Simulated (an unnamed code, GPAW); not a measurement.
**Second-order optical response of InTe (model structure)**

How strongly does InTe (model structure) double the frequency of light? The structure is a model built here, which may or may not match a known phase. The cell is first relaxed with the unnamed code.

Calculated with GPAW 26.7.0; DFT, revPBE, plane-wave PAW (GPAW data sets), scalar-relativistic, independent-particle second-harmonic generation.

## Step 1: Starting point

The cell holds 4 atoms: 2 Te and 2 In. Cell: a = 4.298 Å, b = 4.298 Å, c = 35.071 Å, α = 90.0°, β = 90.0°, γ = 120.0°. All Se replaced by Te in a single layer of InSe. Vacuum lies along c. The height across the vacuum is the one that the program set for its solve, not the one typed.

## Step 2: Relaxation

Spectra hang on bond lengths, so the cell is first brought to its minimum.

This step: DFT, revPBE, plane-wave PAW, default files, scalar-relativistic, relaxation (unnamed code).

input.yaml

```yaml
crystal:
  lattice:
    - [4.2975840272, 2.9e-09, 0.0]
    - [-2.1487920161, 3.721816941, 0.0]
    - [0.0, 0.0, 21.30730456]
  atoms:
    - { symbol: Te, position: [0.3333333333, 0.6666666667, 0.63224258] }
    - { symbol: Te, position: [0.3333333333, 0.6666666667, 0.36775742] }
    - { symbol: In, position: [0.0, 0.0, 0.56962125] }
    - { symbol: In, position: [0.0, 0.0, 0.43037875] }
  periodic: [true, true, false]
kpoints:
  mp_grid: { grid: [6, 6, 1] }
scf:
  occupations: { method: fermi_dirac, width: 0.05 }
hamiltonian:
  xc: revpbe
output:
  forces: true
  stress: true
relax:
  f_tol: 0.02
  max_steps: 50
  cell: {}
```

On the command line:

```bash
$ dft run input.yaml --threads 1 --pin off --max-ram 4096MiB --backend cpu --events-out ev --progress --plain --runs-dir out
```

Numbers of over 12 decimals in the logs are rounded to 6 here.

Output:

```text
[...]
cell:  # Å, volume = 598.8365 Å³
    - [4.440329, 2.989479829642514e-9, 0]
    - [-2.220165, 3.845438, 0]
    - [0, 0, 35.070932]
  atoms:
    - { symbol: Te, position: [0.333333, 0.666667, 0.383648] }
    - { symbol: Te, position: [0.333333, 0.666667, 0.223901] }
    - { symbol: In, position: [-1.6439810432168793e-17, 1.8503717076202506e-17, 0.344423] }
    - { symbol: In, position: [-1.5941694448423367e-17, 1.8503717075815265e-17, 0.263125] }
[key lines of the parts left out:]
SCF converged after 8 iterations
Free energy (F): -25181.790407 eV
Fermi energy:    -4.674355 eV
P = ½ c Tr σ = 0.0151 N/m
```

Elapsed: 58 s, on 1 thread of Arm Neoverse V2, shared host; peak memory 0.62 GiB.

With the open boundary the program solves in a cell lengthened to 35.1 Å along the normal; volumes below are of that cell.

The steps of the relaxation:

```csv
step,energy less that of the first step (eV),largest force component (eV/Å),volume (Å³)
1,0.0000,1.0829,560.95
2,0.1284,2.2593,581.71
3,-0.1519,0.0632,585.32
4,-0.1597,0.0490,594.97
5,-0.1605,0.0036,598.84
6*,-0.1622,0.0038,598.84
```

Relaxation steps marked * repeat the geometry before them on a plane-wave basis chosen anew for their cell, so energy and pressure can jump there. Relaxation step 2 was tried and not accepted.

Forces are held to the 12 operations that the run works with; a distortion that breaks them can't arise in this run.

```csv
cell as run,before,after,change
a (Å),4.298,4.440,+3.3 %
b (Å),4.298,4.440,+3.3 %
```

The atoms that moved most (Å, along periodic axes as changes of fractional coordinates times the final cell, across vacuum about the mean position):

```csv
atom,dx,dy,dz,length
In3,0.000,0.000,-0.058,0.058
In4,0.000,0.000,0.058,0.058
Te2,0.000,0.000,0.016,0.016
Te1,0.000,0.000,-0.016,0.016
```

Final coordinates:

```
Te In
1.0
     4.44033    0.00000    0.00000
    -2.22016    3.84544    0.00000
     0.00000    0.00000   35.07093
Te In
2 2
Direct
  0.33333 0.66667 0.38365
  0.33333 0.66667 0.22390
  0.00000 0.00000 0.34442
  0.00000 0.00000 0.26313
```

The relaxation ends with a largest force component of 0.0038 eV/Å.

## Step 3: Ground state

The self-consistent density comes first; it also tells whether there is a gap, which decides the occupations and the need for a Drude term.

This step: DFT, revPBE, plane-wave PAW (GPAW data sets), scalar-relativistic, ground state (GPAW 26.7.0).

The cell differs from the one that the last finished run ended in (c 35.071 → 21.307 Å).

gs.py

```python
from ase import Atoms
from ase.dft.bandgap import bandgap
from gpaw import GPAW, PW, FermiDirac

atoms = Atoms(['Te', 'Te', 'In', 'In'],
              cell=[[4.440329110898, 0.000000002972, 0.000000000000],
                    [-2.220164558023, 3.845437809715, 0.000000000000],
                    [0.000000000000, 0.000000000000, 21.307304560000]],
              scaled_positions=[[0.333333333333, 0.666666666667, 0.631468843000],
                                [0.333333333333, 0.666666666667, 0.368531157000],
                                [1.000000000000, 0.000000000000, 0.566906453000],
                                [1.000000000000, 0.000000000000, 0.433093547000]],
              pbc=[True, True, False])
atoms.calc = GPAW(mode=PW(450), xc='revPBE', kpts={'size': (6, 6, 1), 'gamma': True},
                  occupations=FermiDirac(0.05), maxiter=150, txt='gs.txt')
print('energy (eV)', atoms.get_potential_energy())
print('Fermi level (eV)', atoms.calc.get_fermi_level())
print('valence electrons', atoms.calc.get_number_of_electrons())
print('gap (eV)', bandgap(atoms.calc, output=None)[0])
print('direct gap (eV)', bandgap(atoms.calc, direct=True, output=None)[0])
atoms.calc.write('gs.gpw')
```

On the command line:

```bash
$ OMP_NUM_THREADS=1 python gs.py
```

Output:

```text
__  _  _
 | _ |_)|_||  |
 |__||  | ||/\| - 26.7.0

Versions:
  Python: 3.12.14
  ASE:    3.29.0
  Numpy:  2.5.5
  Scipy:  1.18.1
  Libxc:  7.0.0

Input parameters:
  mode=PW(ecut=450.000000),
  kpts=MonkhorstPack(size=(6, 6, 1), gamma=True),
  maxiter=150,
  occupations=Occupations(name='fermi-dirac', width=0.05, fixmagmom=False),
  xc=XC(name='revPBE')

Diagonalizing LCAO Hamiltonian
Converting LCAO to pw mode

[...]
|         24 |         3.107 |     0.000 |
|         25 |         3.171 |     0.000 |

Gap: 1.237 eV
Transition (v -> c):
  (s=0, k=1, n=18, [0.17, 0.00, 0.00]) -> (s=0, k=0, n=19, [0.00, 0.00, 0.00])
Direct/indirect transitions are different
Direct gap: 1.252 eV
Transition at: (s=0, k=0, n=18, [0.00, 0.00, 0.00])
vacuum-level: 3.646  # V

--- standard output ---
energy (eV) -12.237595
Fermi level (eV) -1.044014
valence electrons 38.0
gap (eV) 1.237348
direct gap (eV) 1.251619
[key lines of the parts left out:]
Converged in 11 steps
Free energy:     -12.237595
dipole moment: (-18.212978, -23.902143, -0.000605)  # |e|*Ang
```

Read-outs, printed or worked out from the files:

| Quantity | Value |
| --- | --- |
| energy | -12.24 eV |
| Fermi energy | -1.044 eV |
| gap on the k-mesh | 1.237 eV |
| direct gap on the mesh | 1.252 eV |
| electrons | 38 |

There is a gap, 1.24 eV on this mesh (points off the mesh can give less).

## Step 4: Momentum matrix elements

First the matrix elements, on the mesh without point-group folding.

This step: DFT, revPBE, plane-wave PAW (GPAW data sets), scalar-relativistic, bands at fixed density, momentum matrix elements (GPAW 26.7.0).

nlo.py

```python
from ase.dft.bandgap import bandgap
from gpaw import GPAW, FermiDirac
from gpaw.nlopt.matrixel import make_nlodata

calc = GPAW('gs.gpw').fixed_density(kpts={'size': (14, 14, 1), 'gamma': True}, nbands=41, convergence={'bands': 35},
                                    occupations=FermiDirac(0.001), symmetry={'point_group': False, 'time_reversal': True}, txt='nlo.txt')
print('gap (eV)', bandgap(calc, output=None)[0])
print('direct gap (eV)', bandgap(calc, direct=True, output=None)[0])
print('top band over the Fermi level (eV)', min(calc.get_eigenvalues(kpt=k)[34] for k in range(len(calc.get_ibz_k_points()))) - calc.get_fermi_level())
calc.write('nlo.gpw', mode='all')
make_nlodata('nlo.gpw', ni=0, nf=35).write('mml.npz')
```

On the command line:

```bash
$ OMP_NUM_THREADS=1 python nlo.py
```

Output:

```text
Diagonalizing LCAO Hamiltonian
Converting LCAO to pw mode
convergence criteria:
- Maximum integral of absolute [eigenst]ate change: 4e-08 eV^2 / valence electron
maximum number of iterations: 150

SCF iterations
|iter     |      energy | eigst |  dens |
|iter:   1||             | +2.55 |       |
|iter:   2||             | +1.11 |       |
|iter:   3||             | +0.42 |       |
[...]
|iter:  12||             | -6.48 |       |
|iter:  13||             | -7.16 |       |
|iter:  14||             | -7.66c|       |
SCF steps: 14
  __  _  _
 | _ |_)|_||  |
[...]
Python: 3.12.14
  ASE:    3.29.0
  Numpy:  2.5.5
  Scipy:  1.18.1
  Libxc:  7.0.0

Input parameters:
  mode=PW(ecut=450.000000),
  convergence={'bands': 35},
  gpts=array([ 24,  24, 105]),
  kpts=MonkhorstPack(size=(14, 14, 1), gamma=True),
  maxiter=150,
  nbands=41,
  occupations=Occupations(name='fermi-dirac', width=0.001, fixmagmom=False),
  parallel={},
  symmetry=Symmetry(point_group=False),
  xc=XC(name='revPBE')

--- standard output ---
gap (eV) 1.203500
direct gap (eV) 1.251619
top band over the Fermi level (eV) 7.680793
Calculating momentum matrix elements for spin channel 0.
```

## Step 5: Second-harmonic generation

χ(2) couples two photons to one and vanishes in a crystal with a centre of inversion.

This step: DFT, revPBE, plane-wave PAW (GPAW data sets), scalar-relativistic, independent-particle second-harmonic generation (GPAW 26.7.0).

shg.py

```python
import numpy as np
from gpaw.mpi import world
from gpaw.nlopt.basic import NLOData
from gpaw.nlopt.shg import get_shg

nlodata = NLOData.load('mml.npz', comm=world)
w = np.linspace(0.05, 6, 121)
for pol in ['xxy']:
    x = get_shg(nlodata, freqs=w, eta=0.05, pol=pol, eshift=1.0, gauge='lg', out_name=f'shg_{pol}.npy')
    np.savetxt(f'shg_{pol}.txt', np.c_[w, x[1].real * 1e12, x[1].imag * 1e12], fmt='%.5g', header='eV, Re and Im chi(2) in pm/V')
```

On the command line:

```bash
$ OMP_NUM_THREADS=1 python shg.py
```

Output:

```text

--- standard output ---
Calculating SHG spectrum (in 1 cores).
Calculation in the lg gauge for element xxy.
```

Read-outs, printed or worked out from the files:

```
largest chi(2) component at low energy : 95.04 nm pm/V
largest chi(2) at a resonance          : 1177 nm pm/V
```

Table of |χ(2)(−2ω;ω,ω)|, xxy by pump photon energy:

```csv
pump photon energy (eV),"|χ(2)(−2ω;ω,ω)|, xxy (nm pm/V)"
0.2,96.7
0.4,102
0.6,113
0.8,132
1.0,167
1.2,258
1.4,327
1.6,275
1.8,269
2.0,498
2.2,784
2.4,805
2.6,599
2.8,650
3.0,789
3.2,364
3.4,355
3.6,268
3.8,212
4.0,230
4.2,208
4.4,389
4.6,213
4.8,133
5.0,66.2
5.2,40.7
5.4,101
5.6,14.1
5.8,17.6
6.0,34.3
```

## Step 6: Shift current

Without inversion, absorption moves charge within the cell, which gives a direct current under uniform light.

This step: DFT, revPBE, plane-wave PAW (GPAW data sets), scalar-relativistic, independent-particle shift current (GPAW 26.7.0).

shift.py

```python
import numpy as np
from ase.units import Ha
from gpaw.mpi import world
from gpaw.nlopt.basic import NLOData
from gpaw.nlopt.shift import get_shift

nlodata = NLOData.load('mml.npz', comm=world)
w = np.linspace(0.0, 8, 121)
for pol in ['xxy']:
    x = get_shift(nlodata, freqs=w, eta=0.1, pol=pol, eshift=1.0 / Ha, Etol=0.01, out_name=f'shift_{pol}.npy')
    np.savetxt(f'shift_{pol}.txt', np.c_[w, x[1].real * 1e6], fmt='%.5g', header='eV, sigma in uA/V^2')
```

On the command line:

```bash
$ OMP_NUM_THREADS=1 python shift.py
```

Output:

```text

--- standard output ---
Calculating shift current (in 1 cores).
Calculation for element xxy.
```

Read-outs, printed or worked out from the files:

```
largest shift conductivity in size : 93.28 nm uA/V²
```

Table of shift-current conductivity, xxy by photon energy:

```csv
photon energy (eV),"shift-current conductivity, xxy (nm uA/V²)"
0.0,0
0.2,0.0297
0.4,0.0604
0.6,0.0932
0.8,0.130
1.0,0.171
1.2,0.221
1.4,0.284
1.6,0.367
1.8,0.486
2.0,0.677
2.2,1.04
2.4,2.09
2.6,7.64
2.8,7.91
3.0,18.5
3.2,15.2
3.4,18.4
3.6,3.64
3.8,-25.1
4.0,7.54
4.2,19.3
4.4,49.2
4.6,30.9
4.8,35.4
5.0,32.7
5.2,31.2
5.4,87.1
5.6,51.3
5.8,29.6
6.0,29.8
6.2,27.1
6.4,12.3
6.6,3.42
6.8,4.46
7.0,9.13
7.2,7.97
7.4,13.2
7.6,8.82
7.8,6.99
8.0,4.80
```

## Step 7: Outcome

```yaml
largest_chi_2_component_at_low_energy_second_harmonic_generation_xxy_scissors_1_ev: 95.0 nm pm/V
largest_shift_conductivity_in_size_shift_current_scissors_1_ev: 93.3 nm uA/V²
```

In words: The largest component at low energy is 95.0 nm pm/V with a scissors shift of 1 eV; the highest resonance of the components run reaches 1177 nm pm/V on the program's fine grid, a height that hangs on mesh and broadening. Heights and fine structure depend on the k-mesh and the broadening typed. These are independent-particle sums without local fields or excitons; the scissors shift is typed, and χ(2) falls as the gap grows. The scripts print values over the cell's volume; the tables give them times the cell height, 2.13 nm. Spin-orbit coupling is left out although heavy atoms are present. Besides steps told in other documents, this task had 1 step that the program refused or didn't finish; those not told in a step above aren't shown.

[Machine, clock and banner lines and Python warnings are left out of the logs.]

[Logs are printed without paths, hosts, clocks, repeated set-up lines and the standing remarks that a program may print on its own settings, such as how far it seeks lower states.]

[Hosts, paths, dates, database ids (printed as entryN), source tags and the programs' standing remarks are cut or masked in the printed files.]
